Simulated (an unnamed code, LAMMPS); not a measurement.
**What do other settings change for amorphous poly(p-phenylene) (as short chains C38H30) at 300 K (204 atoms)?**

Density of this cell: 1.34 g/cm³. The cell holds 204 atoms: 114 C and 90 H. Cell: a = 12.173 Å, b = 12.173 Å, c = 12.173 Å, α = 90.0°, β = 90.0°, γ = 90.0°. 3 poly(p-phenylene) chains of 6 units with methyl end groups placed at random, at 1.34 g/cm³; overlaps pushed apart, then 20 ps at 800 K with MMFF94 bonds, angles, torsions, charges and radii (Halgren, J. Comput. Chem. 17, 490 (1996)) in harmonic and 12-6 forms. Snapshot after 30 ps at 300 K and fixed volume.

Geometry: as built.

Reference run: Kohn-Sham DFT, PBE+D4, PAW (set soft_2), plane waves (unnamed code), cutoff 420 eV, Γ point, gaussian smearing of 0.025 eV.

* r.m.s. force component: 0.9596 eV/Å
* pressure: 5.426 GPa
* gap (highest filled to lowest empty level): 2.415 eV
* SCF cycles: 9
* time: 43 s on 4 threads of Arm Neoverse V2, shared host

Variants, in no order:
A. support functions medium
B. cutoff 200 eV
C. k-mesh 2×2×2

**Question.** Rank the variants by how far their forces lie from the reference's, least first.

A, C, B.

```
                    variant  Δ force, r.m.s. (meV/Å)  share of r.m.s. force (%)
A. support functions medium                     4.43                      0.462
            C. k-mesh 2×2×2                     9.71                       1.01
           B. cutoff 200 eV                      371                       38.7
```

[Logs are printed without paths, hosts, clocks, repeated set-up lines and the standing remarks that a program may print on its own settings, such as how far it seeks lower states.]

[Hosts, paths, dates, database ids (printed as entryN), source tags and the programs' standing remarks are cut or masked in the printed files.]

[The MMFF94 radii named for the starting cell were scaled by 0.96; in molecules described by MMFF94, hydrogen bound to N, O or S took a small fixed 12-6 site in their place.]
